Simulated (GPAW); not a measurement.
Computed O K edges (GPAW, LDA, excited-electron core hole (neutral cell), supercells with 5.5 to 7.4 Å between holes, Gaussian full width 0.9 eV up to 4 eV, rising linearly to 3.5 eV at 25 eV, without spin-orbit coupling) of these absorbers are given in random order:
A. TaO2 (P4_2/mnm): 1 Ta at 2.02 Å and 2 Ta at 2.09 Å (distorted trigonal planar, site symmetry m2m)
B. NaWO3 (Pm-3m): 2 W at 1.93 Å (linear, site symmetry 4/mmm)
C. KBiO3 (Pm-3m): 2 Bi at 2.14 Å (linear, site symmetry 4/mmm)

Energy from 522.6 eV of photon energy (total-energy differences, less 8.8 eV, the free-atom term for the hole's spin); mean of 1 over the first 20 eV. In the free atom LDA prices this hole about 4 eV below PBE, which is itself good to a few eV.

| E (eV) | spectrum 1 | spectrum 2 | spectrum 3 |
| --- | --- | --- | --- |
| -2.0 | 0.00 | 0.00 | 0.00 |
| -1.0 | 0.00 | 0.00 | 0.00 |
| 0.0 | 0.32 | 0.00 | 0.00 |
| 1.0 | 1.27 | 0.00 | 0.00 |
| 2.0 | 0.59 | 0.00 | 0.00 |
| 3.0 | 0.20 | 0.05 | 0.03 |
| 4.0 | 0.04 | 1.45 | 0.73 |
| 5.0 | 0.39 | 0.93 | 1.40 |
| 6.0 | 2.17 | 0.45 | 0.74 |
| 7.0 | 2.45 | 0.45 | 0.59 |
| 8.0 | 2.48 | 1.38 | 1.64 |
| 9.0 | 2.04 | 1.32 | 2.10 |
| 10.0 | 1.22 | 1.77 | 1.94 |
| 11.0 | 1.01 | 2.03 | 1.81 |
| 12.0 | 0.81 | 1.78 | 1.24 |
| 13.0 | 0.61 | 0.97 | 1.10 |
| 14.0 | 0.32 | 1.38 | 1.17 |
| 15.0 | 0.31 | 1.49 | 1.17 |
| 16.0 | 0.54 | 0.93 | 0.84 |
| 17.0 | 0.81 | 0.50 | 0.60 |
| 18.0 | 1.00 | 0.34 | 0.45 |
| 19.0 | 1.06 | 0.34 | 0.36 |
| 20.0 | 0.94 | 0.37 | 0.34 |
| 21.0 | 0.72 | 0.50 | 0.42 |
| 22.0 | 0.63 | 0.73 | 0.59 |
| 23.0 | 0.68 | 0.94 | 0.75 |
| 24.0 | 0.78 | 0.99 | 0.77 |
| 25.0 | 0.94 | 0.83 | 0.67 |
| 26.0 | 1.17 | 0.57 | 0.57 |
| 27.0 | 1.37 | 0.38 | 0.51 |
| 28.0 | 1.50 | 0.29 | 0.51 |
| 29.0 | 1.53 | 0.27 | 0.55 |
| 30.0 | 1.47 | 0.31 | 0.67 |
| 31.0 | 1.32 | 0.41 | 0.85 |
| 32.0 | 1.15 | 0.54 | 1.01 |

The database entry behind the starting cell is an old determination (1949), so it need not match the best structure at ambient conditions.

Question: Which spectrum belongs to which crystal?

Spectrum 1 is C (rising edge 522.9 eV, maxima 1.0 eV (1.27), 6.5 eV (2.69) and 8.3 eV (2.53) above its zero). Spectrum 2 is B (rising edge 526.2 eV, maxima 0.6 eV (1.63) and 7.1 eV (2.05) above its zero). Spectrum 3 is A (rising edge 526.5 eV, maxima 1.3 eV (1.41), 5.0 eV (2.24) and 6.6 eV (2.03) above its zero). After the best relative shift (up to 4 eV allowed) the most alike pair, NaWO3 (Pm-3m) and TaO2 (P4_2/mnm), differs by 27 % r.m.s., the least alike, KBiO3 (Pm-3m) and TaO2 (P4_2/mnm), by 41 %. Between 0 and 20 eV on the axis shown, these two part most near 6.6 eV, where KBiO3 (Pm-3m) is higher by 2.2. The rising edges span 3.6 eV, lowest for KBiO3 (Pm-3m).

 Lifetime broadening is put in by hand, and intensities beyond about 20 eV depend on it. An odd electron count makes a spin-paired run metallic (right for a metal, not for a magnetic or distorted insulator) in NaWO3 (Pm-3m). No gap over 0.35 eV is found on the unit cell's mesh (right for a metal, a fault of the functional for a small-gap or correlated insulator) in TaO2 (P4_2/mnm), NaWO3 (Pm-3m) and KBiO3 (Pm-3m). Some cells keep the holes under 6.5 Å apart, so shapes are probably not fully converged. The structures are entries of the Crystallography Open Database and the Materials Project (computed), used as given.

Wall times in the study that this comes from, which may hold more runs than are used here (GPAW, LDA, cutoff 500 eV), on shared hosts:

| run | formula | atoms | k-mesh | spectrum's k-mesh | empty bands | core hole | hardware | wall time |
| --- | --- | --- | --- | --- | --- | --- | --- | --- |
| SCF | KBiO3 | 5 | 6×6×6 | – | – | – | 4 MPI ranks of Arm Neoverse V2 | 12 s |
| SCF | KBiO3 | 20 | 4×4×4 | – | – | – | 4 MPI ranks of Arm Neoverse V2 | 2.1 min |
| core-level spectrum | KBiO3 | 20 | 4×4×4 | 5×5×5 | 189 | XCH | 4 MPI ranks of Arm Neoverse V2 | 12 min |
| SCF | NaWO3 | 5 | 7×7×7 | – | – | – | 4 MPI ranks of Intel Xeon 6975P-C (Granite Rapids) | 6.1 s |
| SCF | NaWO3 | 10 | 6×6×6 | – | – | – | 4 MPI ranks of Intel Xeon 6975P-C (Granite Rapids) | 26 s |
| core-level spectrum | NaWO3 | 10 | 6×6×6 | 8×8×8 | 82 | XCH | 4 MPI ranks of Intel Xeon 6975P-C (Granite Rapids) | 1.7 min |
| SCF | TaO2 | 6 | 5×5×9 | – | – | – | 4 MPI ranks of Arm Neoverse V2 | 14 s |
| SCF | TaO2 | 24 | 4×4×4 | – | – | – | 4 MPI ranks of Arm Neoverse V2 | 3.5 min |
| core-level spectrum | TaO2 | 24 | 4×4×4 | 6×6×6 | 214 | XCH | 4 MPI ranks of Arm Neoverse V2 | 21 min |

[Hosts, paths, dates, database ids (printed as entryN), source tags and the programs' standing remarks are cut or masked in the printed files.]
